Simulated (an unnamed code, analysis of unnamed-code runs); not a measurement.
# Formation energy and levels of the self-interstitial C_i (4-fold void) in MgB2C2 (Pnnm)

Wanted: the transition levels of a self-interstitial in MgB2C2 (Pnnm), from a cell of 60 host atoms with 1 C put in.

Program: the unnamed code. Level of theory: place-levels on PBEsol runs: charge-transition levels and formation energies with image-charge correction and potential alignment at the atomic sites; PAW set soft_1. Results are calculated unless marked as measured.

**1. The structure**

The cell holds 61 atoms: 12 Mg, 24 B and 25 C. Its edges and angles: a = 8.528 Å, b = 8.528 Å, c = 8.298 Å, α = 90.0°, β = 90.0°, γ = 65.6°. It derives from MgB2C2 (space group Pnnm). Nearest the centre at fractional (0.250, 0.750, 0.196): C61 at 0.00 Å, B31 at 2.07 Å, B29 at 2.07 Å, C16 at 2.07 Å, C14 at 2.07 Å, B11 at 2.38 Å, B9 at 2.38 Å, C37 at 2.51 Å.

Known beforehand: the electronic dielectric constant, (10.49, 6.47, 9.36), and the static one, (15.97, 10.30, 13.23), from a response run on this crystal (DFPT, PBEsol) at that run's own cell.

The cell's shortest repeat is 8.3 Å.

**2. What was run first**

A transition level is the Fermi level at which two charge states cost the same, so each charge needs its own total energy, at its own relaxed structure.

Random displacements of about 0.05 Å break the site symmetry at the start, so that the relaxation can reach a distorted minimum if there is one. Forces are taken at the zone centre alone. The cell holds 1 electron more than the neutral one, with a uniform background that keeps it neutral on the whole. The electron count is odd, so at least one spin is unpaired; this run locks the moment at 1 μB.

The sampling was tested on the host first: at the k-points planned (1x1x1 Gamma-centred) its energy lies -0.011 eV an atom from the dense-mesh value, under the bound of 0.02 eV set for this test; that bounds the host's error, not the defect's.

One of the inputs; charge, spin and start change from state to state.

qm1_M1.relax_smeared/input.yaml

```yaml
crystal:
  lattice:
    - [4.61713647, 7.17054466, 0.0]
    - [-4.61713647, 7.17054466, 0.0]
    - [0.0, 0.0, 8.29776874]
  atoms:
    - { symbol: Mg, position: [0.0, 0.5, 0.16666667] }
    - { symbol: Mg, position: [0.5, 0.0, 0.16666667] }
    - { symbol: Mg, position: [0.0, 0.0, 0.0] }
    - { symbol: Mg, position: [0.5, 0.5, 0.0] }
    - { symbol: B, position: [0.30686821, 0.42273103, 0.16666667] }
[... 1 atom line left out ...]
    - { symbol: B, position: [0.19313179, 0.07726897, 0.16666667] }
    - { symbol: B, position: [0.69313179, 0.57726897, 0.16666667] }
    - { symbol: B, position: [0.42273103, 0.80686821, 0.0] }
[... 1 atom line left out ...]
    - { symbol: B, position: [0.07726897, 0.69313179, 0.0] }
[... 2 atom lines left out ...]
    - { symbol: C, position: [0.502565, 0.71825059, 0.16666667] }
[... 1 atom line left out ...]
    - { symbol: C, position: [0.997435, 0.78174941, 0.16666667] }
    - { symbol: C, position: [0.21825059, 0.502565, 0.0] }
[... 1 atom line left out ...]
    - { symbol: C, position: [0.28174941, 0.997435, 0.0] }
[... 3 atom lines left out ...]
    - { symbol: Mg, position: [0.0, 0.0, 0.33333333] }
    - { symbol: Mg, position: [0.5, 0.5, 0.33333333] }
[... 4 atom lines left out ...]
    - { symbol: B, position: [0.42273103, 0.80686821, 0.33333333] }
[... 1 atom line left out ...]
    - { symbol: B, position: [0.07726897, 0.69313179, 0.33333333] }
[... 2 atom lines left out ...]
    - { symbol: C, position: [0.502565, 0.71825059, 0.5] }
[... 1 atom line left out ...]
    - { symbol: C, position: [0.997435, 0.78174941, 0.5] }
    - { symbol: C, position: [0.21825059, 0.502565, 0.33333333] }
[... 1 atom line left out ...]
    - { symbol: C, position: [0.28174941, 0.997435, 0.33333333] }
[... 21 atom lines left out ...]
    - { symbol: C, position: [0.25, 0.75, 0.196341] }
  host:
    repeats: [1, 1, 3]
    atoms:
      - { symbol: Mg, position: [0.0, 0.5, 0.5] }
      - { symbol: Mg, position: [0.5, 0.0, 0.5] }
      # ... 18 more atoms of the perfect host
total_charge: -1
basis:
  ecutwfc: 420
  xc_grid: 2
hamiltonian:
  xc: pbesol
  pseudopotentials: { kind: paw, paw: { folder: soft_1 }, xc_functional: pbe }
kpoints:
  mp_grid: { grid: [1, 1, 1] }
magnetization:
  spin_polarized: true
  initial_magnetization: 1
  spin_locking: { lock_magnetization: hard }
scf:
  occupations: { method: fermi_dirac, width: 0.01 }
  max_iter: 100
output:
  forces: true
  charged_corrections:
    epsilon: [10.49, 6.47, 9.36]
    static_epsilon: [15.97, 10.3, 13.23]
    defect_position: [0.25, 0.75, 0.196341]
relax:
  f_tol: 0.01
  max_steps: 80
  random_displacement: { amplitude: 0.05, seed: 1050 }
checkpoint:
  write: "../qm1_M1.relax_smeared.run"
  compress: false
  write_wavefunctions: true
  write_every: 100000
```

Launch:

```bash
> dft run input.yaml --threads 4 --pin off --max-ram 7536MiB --backend cpu --events-out ev --progress --plain --runs-dir out
```

The run of this state that the levels use, under PBEsol:

qm1_M1.point/input.yaml

```yaml
crystal:
  checkpoint: "../qm1_M1.relax_smeared.run"
  host: checkpoint
total_charge: -1
basis:
  ecutwfc: 420
  xc_grid: 2
hamiltonian:
  xc: pbesol
  pseudopotentials: { kind: paw, paw: { folder: soft_1 }, xc_functional: pbe }
kpoints:
  mp_grid: { grid: [1, 1, 1] }
magnetization:
  spin_polarized: true
  initial_magnetization: 1
  spin_locking: { lock_magnetization: hard }
scf:
  occupations: { method: fermi_dirac, width: 0.01 }
  max_iter: 100
output:
  forces: true
  eigenvalues: true
  charged_corrections:
    epsilon: [10.49, 6.47, 9.36]
    static_epsilon: [15.97, 10.3, 13.23]
    defect_position: [0.25, 0.75, 0.196341]
  eigenstates: { localisation: true }
  populations: true
  efg: {}
  band_densities: [{ bands: [v1, v1] }, { bands: [c1, c1] }]
  write_density: true
  write_potential: true
  volumetric_format: npy
checkpoint:
  read: "../qm1_M1.relax_smeared.run"
  write: "../qm1_M1.point.run"
  compress: false
  write_wavefunctions: false
  write_every: 100000
```

Relaxations under PBEsol at the zone centre alone; times on 4 threads of Arm Neoverse V1, shared host:

```
charge  moment (μB)  occupations    outcome  steps  largest displacement against the far atoms (Å)  time
    −1            1  fermi-dirac  converged     17                                            1.21  88 s
     0            0  fermi-dirac  converged     19                                            1.05  47 s
     0            2  fermi-dirac  converged     13                                            1.34  64 s
```

Single points under PBEsol at the zone centre alone; times on 4 threads of Arm Neoverse V1, shared host:

```
charge  moment (μB)  occupations    outcome   time
    −1            1  fermi-dirac  converged  9.9 s
     0            0  fermi-dirac  converged  2.5 s
     0            2  fermi-dirac  converged  9.8 s
```

Distances (Å) from C61 to the nearest atoms after relaxation with PBEsol:

```
charge  moment (μB)      1.      2.      3.       4.       5.      6.
    −1            1  C 1.52  B 1.63  B 1.63  Mg 2.14  Mg 2.14  B 2.38
     0            0  C 1.46  B 1.65  B 1.65  Mg 2.21  Mg 2.21  B 2.57
     0            2  C 1.46  B 1.64  B 1.64  Mg 2.15  Mg 2.15  B 2.28
```

**3. Levels against the band edges, PBEsol**

A charged cell interacts with its images and the background, and its potential has another zero than the host's. place-levels removes the first by a point-charge model, screened by the static dielectric constant since the ions have relaxed around the charge, and the second by comparing potentials at atoms far from the defect.

The host is a run of the defect-free crystal in the same cutoffs, grids and k-points, so that basis and sampling errors cancel in part in the differences. Its band edges come from a run of the primitive cell that searches the zone for them. The host is run in a cell of 20 atoms on a matching mesh. Chemical potentials are energies per atom of C (diamond), run with the same functional and cutoff. Carbon is taken as diamond, which semilocal functionals can put about 0.1 eV an atom over graphite.

levels.point.yaml

```yaml
host:
  run: host.point.run
  levels_from: { run: edges.point.run }
states: [qm1_M1.point.run, q0.point.run, q0_M2.point.run]
geometry_from:
  qm1_M1.point.run: qm1_M1.relax_smeared.run
  q0.point.run: q0.relax_smeared.run
  q0_M2.point.run: q0_M2.relax_smeared.run
  host.point.run: host.relax.run
chemical_potentials:
  C:
    energy: -246.668769
    dataset: "<sha256 of the dataset>"
epsilon: [10.49, 6.47, 9.36]
static_epsilon: [15.97, 10.3, 13.23]
vertical:
  - { from: qm1_M1.point.run, to: qm1_M1.point_neutral.run }
```

Launch:

```bash
> dft place-levels levels.point.yaml -- --threads 4 --pin off --max-ram 7536MiB
```

Numbers of over 12 decimals in the logs are rounded to 6 here.

The program printed:

```text
[... repeated set-up lines and file paths are left out, and long positions are rounded to six places ...]
(0/-1) 0.391 eV above the valence edge, 0.862 eV under the conduction edge
formation energy of charge 0: +4.301 eV with the Fermi level at the valence edge
formation energy of charge -1: +4.692 eV with the Fermi level at the valence edge
vertical -1 to 0: no energy, since no alignment is typed
  the change from vertical[0].from (qm1_M1.point.run) to vertical[0].to (qm1_M1.point_neutral.run): by its potential at epsilon [10.49, 6.47, 9.36] it stands at 0.047 0.547 0.168, with an rms radius of about 3.4 Å (2.0 2.3 1.5 Å across the planes of the [...]
  edges by pbesol of host.levels_from (edges.point.run), its mesh sampled to repeats of 27.66 Å (the valence edge +0.052 eV and the conduction edge -0.169 eV from those of the host's own run), gap 1.254 eV; the host is sampled to repeats of 8.30 Å
  the defect's cells are sampled to repeats of 8.30 Å, like sampling
  charge 0: +0.000 eV for its dipole among its images, +0.106 omitted
  charge -1: -32772.1625 eV with its correction of -0.010 eV, at epsilon [15.97, 10.3, 13.23], aligned at sites: +0.2034 eV, mean over 30 atomic sites at or beyond 4.15 Å from the defect at [0.2500, 0.7500, 0.1963], with +0.000000 for the charge's moments and [...]
  charge 0: states[2] (q0_M2.point.run) stands 0.147 eV higher, with a moment of 2.00 μB against 0.00
  of states[1] (q0.point.run): its only k-point is the zone centre, where a defect's energies can be off by tenths of an eV or more: see "From the zone centre to a mesh" in the quickstart; [...]
  of states[0] (qm1_M1.point.run): it parts from the run at its places by a charge that spreads by about 2.3 Å along one vector (1.3 Å or more is wide), by its potential at epsilon [10.49, 6.47, 9.36], taken for that of held ions (one typed too small widens [...]
  of states[2] (q0_M2.point.run): its only k-point is the zone centre, where a defect's energies can be off by tenths of an eV or more: see "From the zone centre to a mesh" in the quickstart; [...]
  of vertical[0].from (qm1_M1.point.run): its only k-point is the zone centre, where a defect's energies can be off by tenths of an eV or more: see "From the zone centre to a mesh" in the quickstart; [...]
  vertical[0].to (qm1_M1.point_neutral.run): levels filled in part (TS 0.003 eV): its energy is of no whole electron's
  of vertical[0].to (qm1_M1.point_neutral.run): its only k-point is the zone centre, where a defect's energies can be off by tenths of an eV or more: see "From the zone centre to a mesh" in the quickstart; [...]
```

The job ended after 0.29 s (4 threads of Arm Neoverse V1, shared host).

Levels between the charges placed, in eV above the valence top:

```
        gap (eV)  (0/−1)
PBEsol      1.25    0.39
```

Corrections by state:

```
charge  moment (μB)  image terms and alignment (eV)  band filling (eV)                                  ε used  over the lowest of its charge, as the program ranks them, band filling apart (eV)
     0          0.0                           0.000                  -                                       -                                                                              0.000
    −1          1.0                          -0.010                  -  principal values (10.30, 13.23, 15.97)                                                                              0.000
     0          2.0                           0.000                  -                                       -                                                                              0.147
```

The charged structures listed were also run neutral, and place-levels reads from each pair, by the potential or the spins, how wide the charge is by which they differ; that can be the carrier of either run.

```
charge  rms radius (Å)  spread where it is widest against the cell (Å)  wide from (Å)  reading
    −1             3.4                                            2.31           1.34     wide
```

The neutral runs of these pairs need not share the spin of the lowest neutral state, and very wide values only mean spread over the cell.

From the program's caveats on the states, each cut to its opening words:

- charge 0, −1 (1 μB), 0 (2 μB): its only k-point is the zone centre, where a defect's energies can be off by tenths of an eV or more
- charge 0: the far atoms show a dipole or second moment of the defect's charge, for which the correction takes or leaves out 0.106 eV: further moments aren't read, and [...]
- charge 0: its displacements don't fall off away from the defect: farther atoms stand 0.065 Å off the host's places
- charge −1 (1 μB): it parts from the run at its places by a charge that spreads by about 2.3 Å along one vector (1.3 Å or more is wide), by its potential at epsilon [10.49, 6.47, [...]
- charge −1 (1 μB): its displacements don't fall off away from the defect: farther atoms stand 0.06 Å off the host's places
- charge −1 (1 μB), 0 (2 μB): flagged: stability check not made
- charge 0 (2 μB): its displacements don't fall off away from the defect: farther atoms stand 0.05 Å off the host's places

Chemical potentials of the elements' reference phases, run alike. Formation energy by charge state (elemental references; gap 1.25 eV):

```
charge  at valence top (eV)  at conduction bottom (eV)  correction included (eV)
     0                 4.30                       4.30                      0.00
    −1                 4.69                       3.44                     -0.01
```

```tsv
Fermi level (eV)	lowest formation energy (eV)
0.00	4.30
0.11	4.30
0.23	4.30
0.34	4.30
0.46	4.24
0.57	4.12
0.68	4.01
0.80	3.89
0.91	3.78
1.03	3.67
1.14	3.55
1.25	3.44
```

**4. What came out**

| Property | Result |
| --- | --- |
| gap of the host | 1.25 eV (PBEsol) |
| level (0/minus 1) | 0.39 eV above the valence top |
| lowest of the charges placed, just above the valence top (0.02 eV) | 0 |
| lowest of the charges placed, just below the conduction bottom (0.02 eV) | −1 |
| lowest formation energy at mid-gap of the charges run, elemental references | 4.07 eV |

In words: Of the charges placed (−1 and 0), the lowest changes at 0.39 eV (0/−1) above the valence top, in a gap of 1.25 eV. Charges above 0 and below −1 were not placed, so these runs say nothing of levels that involve them. States placed: 0 at 0 μB and 2 μB; −1 at 1 μB. Other spin states or structures, where not listed, weren't placed. At charge −1 and 0 the atom put in ends up to 1.3 Å from its starting place, so the name tells the start alone and the levels can join different sites. What this leaves open: sampling at the zone centre alone can move energies of charged and open-shell states by tenths of an eV or more in cells of this size; the images are only 8.3 Å apart; PBEsol makes the gap too small and tends to spread out bound carriers.

[Logs are printed without paths, hosts, clocks, repeated set-up lines and the standing remarks that a program may print on its own settings, such as how far it seeks lower states.]

[Hosts, paths, dates, database ids (printed as entryN), source tags and the programs' standing remarks are cut or masked in the printed files.]

[Where a table of states has a column of steps, it counts the stored structures, which are thinned; the runs took as many ionic steps or more.]

[A defect's name tells the site on which it was built; relaxed atoms can leave that site.]

[For some hosts the program warned that the k-mesh of the response run may be too coarse for force constants and the static dielectric constant; such warnings are not shown here.]
